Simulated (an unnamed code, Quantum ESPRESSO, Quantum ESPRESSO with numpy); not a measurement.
# K2Se: band edges in two programs, part 2 of 4

Aim: do two plane-wave programs agree on the gap, masses and deformation potentials of K2Se?

Quantum ESPRESSO 7.5 and the unnamed code; DFT LDA, scalar-relativistic, plane waves, GBRV ultrasoft pseudopotentials (the session's first sound run).

So far, gap on the ground-state mesh (eV): step 2 (ground state, Quantum ESPRESSO) 2.11.

## (3) Bands over the whole zone, Quantum ESPRESSO

Transport needs the bands over the whole zone. They are solved at fixed density on 14×14×14 points, with empty bands.

nscf.in

```
 &control
  verbosity = 'high'
    calculation='nscf',
    prefix='x',
    outdir='./tmp',
    pseudo_dir='./pseudo',
 /
 &system
  nbnd = 21
    ibrav=0,
    nat=3,
    ntyp=2,
    ecutwfc=40.0,
    ecutrho=240.0,
    occupations='fixed',
 /
 &electrons
  diago_full_acc = .true.
  diago_thr_init = 1.0d-9
    conv_thr=1.0d-12,
    mixing_beta=0.7,
    electron_maxstep=100,
 /
ATOMIC_SPECIES
 K      39.0983  K.upf
 Se     78.9710  Se.upf
CELL_PARAMETERS angstrom
     0.000000000    3.703401391    3.703401391
     3.703401391    0.000000000    3.703401391
     3.703401391    3.703401391    0.000000000
ATOMIC_POSITIONS crystal
 K      0.250000000   0.250000000   0.250000000
 K      0.750000000   0.750000000   0.750000000
 Se     0.000000000   0.000000000   0.000000000
K_POINTS automatic
 14 14 14 0 0 0
```

Run with:

```
$ OMP_NUM_THREADS=1 mpirun -n 4 pw.x -nk 4 -in nscf.in > nscf.out
```

What it wrote:

```text
[banner, memory and clock lines left out]
Program PWSCF v.7.5

     Atomic positions and unit cell read from directory:
     ./tmp/x.save/

     Message from routine setup:
     using ibrav=0 with symmetry is DISCOURAGED, use correct ibrav instead

     G-vector sticks info

     bravais-lattice index     =            0
     lattice parameter (alat)  =       9.8973  a.u.
     unit-cell volume          =     685.5339 (a.u.)^3
     number of atoms/cell      =            3
     number of atomic types    =            2
     number of electrons       =        24.00
     number of Kohn-Sham states=           21
     kinetic-energy cutoff     =      40.0000  Ry
     charge density cutoff     =     240.0000  Ry
     Exchange-correlation= SLA  PZ   NOGX NOGC
                           (   1   1   0   0   0   0   0)

     celldm(1)=   9.897253  celldm(2)=   0.000000  celldm(3)=   0.000000
     celldm(4)=   0.000000  celldm(5)=   0.000000  celldm(6)=   0.000000

     crystal axes: (cart. coord. in units of alat)
               a(1) = (   0.000000   0.707107   0.707107 )
               a(2) = (   0.707107   0.000000   0.707107 )
               a(3) = (   0.707107   0.707107   0.000000 )

     reciprocal axes: (cart. coord. in units 2 pi/alat)
               b(1) = ( -0.707107  0.707107  0.707107 )
               b(2) = (  0.707107 -0.707107  0.707107 )
               b(3) = (  0.707107  0.707107 -0.707107 )

     PseudoPot. # 1 for K  read from file:
     ./pseudo/K.upf
     Pseudo is Ultrasoft + core correction, Zval =  9.0
     Using radial grid of  841 points,  6 beta functions with:
                l(1) =   0
                l(2) =   0
                l(3) =   1
                l(4) =   1
                l(5) =   2
                l(6) =   2
     Q(r) pseudized with  6 coefficients,  rinner =    1.500   1.500   1.500
                                                       1.500   1.500

     PseudoPot. # 2 for Se read from file:
     ./pseudo/Se.upf
     Pseudo is Ultrasoft + core correction, Zval =  6.0
     Using radial grid of  877 points,  6 beta functions with:
                l(1) =   0
                l(2) =   0
                l(3) =   1
                l(4) =   1
                l(5) =   2
                l(6) =   2
     Q(r) pseudized with  8 coefficients,  rinner =    1.300   1.300   1.300
                                                       1.300   1.300

     atomic species   valence    mass     pseudopotential
     K                 9.00    39.09830     K ( 1.00)
     Se                6.00    78.97100     Se( 1.00)

     48 Sym. Ops., with inversion, found

   Cartesian axes

     site n.     atom                  positions (alat units)
         1        K      tau(   1) = (   0.3535534   0.3535534   0.3535534  )
         2        K      tau(   2) = (   1.0606602   1.0606602   1.0606602  )
         3        Se     tau(   3) = (   0.0000000   0.0000000   0.0000000  )

   Crystallographic axes

     site n.     atom                  positions (cryst. coord.)
         1        K      tau(   1) = (  0.2500000  0.2500000  0.2500000  )
         2        K      tau(   2) = (  0.7500000  0.7500000  0.7500000  )
         3        Se     tau(   3) = (  0.0000000  0.0000000  0.0000000  )

     number of k points=   104
                       cart. coord. in units 2pi/alat
        k(    1) = (   0.0000000   0.0000000   0.0000000), wk =   0.0007289
        k(    2) = (   0.0505076   0.0505076  -0.0505076), wk =   0.0058309
        k(    3) = (   0.1010153   0.1010153  -0.1010153), wk =   0.0058309
        k(    4) = (   0.1515229   0.1515229  -0.1515229), wk =   0.0058309
        k(    5) = (   0.2020305   0.2020305  -0.2020305), wk =   0.0058309
        k(    6) = (   0.2525381   0.2525381  -0.2525381), wk =   0.0058309
        [...]

                       cryst. coord.
        k(    1) = (   0.0000000   0.0000000   0.0000000), wk =   0.0007289
        k(    2) = (   0.0000000   0.0000000   0.0714286), wk =   0.0058309
        k(    3) = (   0.0000000   0.0000000   0.1428571), wk =   0.0058309
        k(    4) = (  -0.0000000  -0.0000000   0.2142857), wk =   0.0058309
        k(    5) = (   0.0000000   0.0000000   0.2857143), wk =   0.0058309
        k(    6) = (   0.0000000   0.0000000   0.3571429), wk =   0.0058309
        [...]

     Dense  grid:    43143 G-vectors     FFT dimensions: (  50,  50,  50)

     Smooth grid:    23409 G-vectors     FFT dimensions: (  40,  40,  40)

     The potential is recalculated from file :
     ./tmp/x.save/charge-density

     Starting wfcs are   20 randomized atomic wfcs +    1 random wfcs

     Band Structure Calculation
     Davidson diagonalization with overlap

     Computing kpt #:     1  of    26 on this pool

     Computing kpt #:     2  of    26 on this pool

     Computing kpt #:     3  of    26 on this pool

     Computing kpt #:     4  of    26 on this pool

     Computing kpt #:     5  of    26 on this pool

     Computing kpt #:     6  of    26 on this pool

     Computing kpt #:     7  of    26 on this pool

     Computing kpt #:     8  of    26 on this pool

     Computing kpt #:     9  of    26 on this pool

     Computing kpt #:    10  of    26 on this pool

     Computing kpt #:    11  of    26 on this pool

     Computing kpt #:    12  of    26 on this pool

     Computing kpt #:    13  of    26 on this pool

     Computing kpt #:    14  of    26 on this pool

     Computing kpt #:    15  of    26 on this pool

     Computing kpt #:    16  of    26 on this pool

     Computing kpt #:    17  of    26 on this pool

     Computing kpt #:    18  of    26 on this pool

     Computing kpt #:    19  of    26 on this pool

     Computing kpt #:    20  of    26 on this pool

     Computing kpt #:    21  of    26 on this pool

     Computing kpt #:    22  of    26 on this pool

     Computing kpt #:    23  of    26 on this pool

     Computing kpt #:    24  of    26 on this pool

     Computing kpt #:    25  of    26 on this pool

     Computing kpt #:    26  of    26 on this pool

     ethr =  1.00E-09,  avg # of iterations = 92.3

     End of band structure calculation

          k = 0.0000 0.0000 0.0000 (  2891 PWs)   bands (ev):

   -26.0806 -25.9902  -9.8866  -9.8866  -9.8866  -9.6293  -9.6293  -9.6293
    -7.4448   2.4954   2.4954   2.4954   4.8546   7.8964   7.8964  10.2524
    10.2524  10.2524  10.8191  10.8191  10.8191

          k = 0.0505 0.0505-0.0505 (  2912 PWs)   bands (ev):

   -26.0794 -25.9913  -9.8856  -9.8839  -9.8839  -9.6429  -9.6335  -9.6335
    -7.4290   2.4398   2.5034   2.5034   4.9885   7.9023   7.9023  10.0737
    10.2780  10.2780  10.7377  10.7885  10.7885

          k = 0.1010 0.1010-0.1010 (  2899 PWs)   bands (ev):

   -26.0759 -25.9945  -9.8835  -9.8757  -9.8757  -9.6771  -9.6442  -9.6442
    -7.3860   2.3126   2.5260   2.5260   5.3386   7.9241   7.9241   9.7010
    10.3256  10.3256  10.4466  10.7195  10.7195

          k = 0.1515 0.1515-0.1515 (  2917 PWs)   bands (ev):

   -26.0703 -25.9996  -9.8838  -9.8625  -9.8625  -9.7215  -9.6619  -9.6619
    -7.3270   2.1788   2.5587   2.5587   5.8032   7.9687   7.9687   9.2755
    10.0892  10.3197  10.3197  10.6615  10.6615

     [... levels at further points cut ...]
          k =-0.7071 0.3030-0.0000 (  2946 PWs)   bands (ev):

   -26.0370 -26.0303 -10.1447  -9.9876  -9.8194  -9.7366  -9.5749  -9.5670
    -7.1061   2.1531   2.3594   2.7245   6.1411   8.1562   8.4899   9.1871
     9.6892   9.9208  10.4972  11.0400  11.7979

     highest occupied, lowest unoccupied level (ev):     2.7446    4.8546

     XML data file, pseudopotentials, collected wavefunctions
```

Numbers from this step:

```yaml
gap_on_the_band_mesh: 2.11 eV
```

## (4) Effective masses, Quantum ESPRESSO

Central differences along 13 directions give the curvature at each extremum. Two step lengths are used, which the caption names.

bands.in, as its differences from nscf.in of step 3:

```diff
@@ -2,3 +2,3 @@
   verbosity = 'high'
-    calculation='nscf',
+    calculation='bands',
     prefix='x',
@@ -34,3 +34,12 @@
  Se     0.000000000   0.000000000   0.000000000
-K_POINTS automatic
- 14 14 14 0 0 0
+K_POINTS crystal
+ 106
+   0.000000000  0.000000000  0.000000000 1
+   0.000000000  0.004715317  0.004715317 1
+   0.004715317  0.000000000  0.004715317 1
+   0.004715317  0.004715317  0.000000000 1
+   0.003334233  0.003334233  0.006668465 1
+  -0.003334233  0.003334233  0.000000000 1
+   0.003334233  0.006668465  0.003334233 1
+  -0.003334233  0.000000000  0.003334233 1
+      [... 98 more points cut here ...]
```

Run with:

```
$ OMP_NUM_THREADS=1 mpirun -n 4 pw.x -nk 4 -in bands.in > bands.out
```

What it wrote:

```text
[banner, memory and clock lines left out]
Program PWSCF v.7.5

     Atomic positions and unit cell read from directory:
     ./tmp/x.save/

     Message from routine setup:
     using ibrav=0 with symmetry is DISCOURAGED, use correct ibrav instead

     G-vector sticks info

     bravais-lattice index     =            0
     lattice parameter (alat)  =       9.8973  a.u.
     unit-cell volume          =     685.5339 (a.u.)^3
     number of atoms/cell      =            3
     number of atomic types    =            2
     number of electrons       =        24.00
     number of Kohn-Sham states=           21
     kinetic-energy cutoff     =      40.0000  Ry
     charge density cutoff     =     240.0000  Ry
     Exchange-correlation= SLA  PZ   NOGX NOGC
                           (   1   1   0   0   0   0   0)

     celldm(1)=   9.897253  celldm(2)=   0.000000  celldm(3)=   0.000000
     celldm(4)=   0.000000  celldm(5)=   0.000000  celldm(6)=   0.000000

     crystal axes: (cart. coord. in units of alat)
               a(1) = (   0.000000   0.707107   0.707107 )
               a(2) = (   0.707107   0.000000   0.707107 )
               a(3) = (   0.707107   0.707107   0.000000 )

     reciprocal axes: (cart. coord. in units 2 pi/alat)
               b(1) = ( -0.707107  0.707107  0.707107 )
               b(2) = (  0.707107 -0.707107  0.707107 )
               b(3) = (  0.707107  0.707107 -0.707107 )

     PseudoPot. # 1 for K  read from file:
     ./pseudo/K.upf
     Pseudo is Ultrasoft + core correction, Zval =  9.0
     Using radial grid of  841 points,  6 beta functions with:
                l(1) =   0
                l(2) =   0
                l(3) =   1
                l(4) =   1
                l(5) =   2
                l(6) =   2
     Q(r) pseudized with  6 coefficients,  rinner =    1.500   1.500   1.500
                                                       1.500   1.500

     PseudoPot. # 2 for Se read from file:
     ./pseudo/Se.upf
     Pseudo is Ultrasoft + core correction, Zval =  6.0
     Using radial grid of  877 points,  6 beta functions with:
                l(1) =   0
                l(2) =   0
                l(3) =   1
                l(4) =   1
                l(5) =   2
                l(6) =   2
     Q(r) pseudized with  8 coefficients,  rinner =    1.300   1.300   1.300
                                                       1.300   1.300

     atomic species   valence    mass     pseudopotential
     K                 9.00    39.09830     K ( 1.00)
     Se                6.00    78.97100     Se( 1.00)

     48 Sym. Ops., with inversion, found

   Cartesian axes

     site n.     atom                  positions (alat units)
         1        K      tau(   1) = (   0.3535534   0.3535534   0.3535534  )
         2        K      tau(   2) = (   1.0606602   1.0606602   1.0606602  )
         3        Se     tau(   3) = (   0.0000000   0.0000000   0.0000000  )

   Crystallographic axes

     site n.     atom                  positions (cryst. coord.)
         1        K      tau(   1) = (  0.2500000  0.2500000  0.2500000  )
         2        K      tau(   2) = (  0.7500000  0.7500000  0.7500000  )
         3        Se     tau(   3) = (  0.0000000  0.0000000  0.0000000  )

     number of k points=   106
                       cart. coord. in units 2pi/alat
        k(    1) = (   0.0000000   0.0000000   0.0000000), wk =   0.0188679
        k(    2) = (   0.0066685   0.0000000  -0.0000000), wk =   0.0188679
        k(    3) = (   0.0000000   0.0066685  -0.0000000), wk =   0.0188679
        k(    4) = (  -0.0000000   0.0000000   0.0066685), wk =   0.0188679
        k(    5) = (   0.0047153   0.0047153   0.0000000), wk =   0.0188679
        k(    6) = (   0.0047153  -0.0047153   0.0000000), wk =   0.0188679
        [...]

                       cryst. coord.
        k(    1) = (   0.0000000   0.0000000   0.0000000), wk =   0.0188679
        k(    2) = (   0.0000000   0.0047153   0.0047153), wk =   0.0188679
        k(    3) = (   0.0047153   0.0000000   0.0047153), wk =   0.0188679
        k(    4) = (   0.0047153   0.0047153   0.0000000), wk =   0.0188679
        k(    5) = (   0.0033342   0.0033342   0.0066685), wk =   0.0188679
        k(    6) = (  -0.0033342   0.0033342   0.0000000), wk =   0.0188679
        [...]

     Dense  grid:    43143 G-vectors     FFT dimensions: (  50,  50,  50)

     Smooth grid:    23409 G-vectors     FFT dimensions: (  40,  40,  40)

     The potential is recalculated from file :
     ./tmp/x.save/charge-density

     Starting wfcs are   20 randomized atomic wfcs +    1 random wfcs

     Band Structure Calculation
     Davidson diagonalization with overlap

     Computing kpt #:     1  of    27 on this pool

     Computing kpt #:     2  of    27 on this pool

     Computing kpt #:     3  of    27 on this pool

     Computing kpt #:     4  of    27 on this pool

     Computing kpt #:     5  of    27 on this pool

     Computing kpt #:     6  of    27 on this pool

     Computing kpt #:     7  of    27 on this pool

     Computing kpt #:     8  of    27 on this pool

     Computing kpt #:     9  of    27 on this pool

     Computing kpt #:    10  of    27 on this pool

     Computing kpt #:    11  of    27 on this pool

     Computing kpt #:    12  of    27 on this pool

     Computing kpt #:    13  of    27 on this pool

     Computing kpt #:    14  of    27 on this pool

     Computing kpt #:    15  of    27 on this pool

     Computing kpt #:    16  of    27 on this pool

[...]
Computing kpt #:    20  of    27 on this pool

     Computing kpt #:    21  of    27 on this pool

     Computing kpt #:    22  of    27 on this pool

     Computing kpt #:    23  of    27 on this pool

     Computing kpt #:    24  of    27 on this pool

     Computing kpt #:    25  of    27 on this pool

     Computing kpt #:    26  of    27 on this pool

     Computing kpt #:    27  of    27 on this pool

     ethr =  1.00E-09,  avg # of iterations = 83.3

     End of band structure calculation

          k = 0.0000 0.0000 0.0000 (  2891 PWs)   bands (ev):

   -26.0806 -25.9902  -9.8866  -9.8866  -9.8866  -9.6293  -9.6293  -9.6293
    -7.4448   2.4954   2.4954   2.4954   4.8546   7.8964   7.8964  10.2524
    10.2524  10.2524  10.8191  10.8191  10.8191

          k = 0.0067 0.0000-0.0000 (  2891 PWs)   bands (ev):

   -26.0806 -25.9902  -9.8866  -9.8866  -9.8865  -9.6294  -9.6293  -9.6293
    -7.4447   2.4950   2.4955   2.4955   4.8554   7.8963   7.8966  10.2520
    10.2522  10.2522  10.8178  10.8193  10.8193

          k = 0.0000 0.0067-0.0000 (  2891 PWs)   bands (ev):

   -26.0806 -25.9902  -9.8866  -9.8866  -9.8865  -9.6294  -9.6293  -9.6293
    -7.4447   2.4950   2.4955   2.4955   4.8554   7.8963   7.8966  10.2520
    10.2522  10.2522  10.8178  10.8193  10.8193

          k =-0.0000 0.0000 0.0067 (  2891 PWs)   bands (ev):

   -26.0806 -25.9902  -9.8866  -9.8866  -9.8865  -9.6294  -9.6293  -9.6293
    -7.4447   2.4950   2.4955   2.4955   4.8554   7.8963   7.8966  10.2520
    10.2522  10.2522  10.8178  10.8193  10.8193

     [... levels at further points cut ...]
          k =-0.6686-0.0385-0.0385 (  2925 PWs)   bands (ev):

   -26.0484 -26.0188 -10.1645  -9.9574  -9.9564  -9.5909  -9.5902  -9.5571
    -7.1113   1.8229   2.7275   2.7422   5.9424   7.6903   9.0361   9.4675
     9.9990  10.0678  10.4796  10.6765  10.7577

     XML data file, pseudopotentials, collected wavefunctions
```

Numbers from this step:

```yaml
gap: 2.11 eV
least_direct_gap_at_the_extrema: 2.359 eV
```

Principal masses from central differences at 0.008 and 0.03 1/Å; none where several bands meet, where no mass tensor could be fitted or where the gap at the point is too small for a parabola; 0.04 and 0.08 1/Å away from Γ, extrapolated to zero step, since the plane-wave count jumps with k. Band extrema:

```csv
band,point,k1,k2,k3,valleys in the zone,degeneracy,E - E_VBM (eV),direct gap there (eV),m1 (m_e),m2 (m_e),m3 (m_e),DOS mass of one valley (m_e),conductivity mass (m_e),non-parabolicity (1/eV)
conduction,Γ,0,0,0,1,1,2.11,2.359,0.301,0.301,0.301,0.301,0.301,-
valence,X,0,0.5,0.5,3,2,0,3.173,-,-,-,-,-,-
```

Cartesian directions of the cell. Directional masses, by row:

```csv
band,point,branch from the edge,offset from the edge (eV),m along 100 (m_e),m along 010 (m_e),m along 001 (m_e),m along 110 (m_e),m along 101 (m_e),m along 011 (m_e),m along 111 (m_e)
conduction,Γ,1,0,0.301,0.301,0.301,0.301,0.301,0.301,0.301
valence,X,1,0,4.84,13.2,13.2,7.03,7.03,22.2,10.1
valence,X,2,0,4.84,1.07,1.07,1.76,1.76,1.04,1.41
```

The refined gap is 2.110 eV, within a few meV of the value on the ground-state mesh.

## (5) Transport from the interpolated bands, Quantum ESPRESSO

The bands are interpolated by star functions and summed on a fine mesh. With rigid bands and one relaxation time τ, the Seebeck coefficient is free of τ and the conductivities scale with it.

This step: DFT LDA, scalar-relativistic, plane waves, GBRV ultrasoft pseudopotentials (Quantum ESPRESSO with numpy post-processing).

Numbers from this step:

| Property | Result |
| --- | --- |
| hole density-of-states mass at 300 K | 26.3 m_e, all valleys |
| electron density-of-states mass at 300 K | 0.306 m_e, all valleys; rough where light |
| gap used | 2.11 eV |

Mean of the diagonal. Table of Seebeck coefficient by n-type doping:

```csv
n-type doping (cm^-3),300 K (μV/K),600 K (μV/K),900 K (μV/K)
1.0e17,-538,-629,-684
1.0e18,-342,-432,-486
3.0e18,-250,-338,-392
1.0e19,-158,-239,-290
3.0e19,-90.6,-156,-203
1.0e20,-44.1,-84.8,-120
3.0e20,-22.1,-44.3,-65.9
1.0e21,-10.7,-24.3,-
```

Mean of the diagonal. The Seebeck coefficient by p-type doping:

```csv
p-type doping (cm^-3),300 K (μV/K),600 K (μV/K),900 K (μV/K)
1.0e17,1080,1132,1146
1.0e18,882,934,952
3.0e18,787,839,857
1.0e19,683,736,753
3.0e19,589,641,659
1.0e20,485,537,555
3.0e20,390,442,460
1.0e21,287,338,356
```

Settings: bands on 14×14×14 points, 692 star functions (5 a point), sums on 90×90×90; no shift of the gap.

(Part 2 of 4 ends here.)

[Launcher and loader lines and one remark on files are left out of these logs.]

[Logs are printed without paths, hosts, clocks, repeated set-up lines and the standing remarks that a program may print on its own settings, such as how far it seeks lower states.]

[Hosts, paths, dates, database ids (printed as entryN), source tags and the programs' standing remarks are cut or masked in the printed files.]
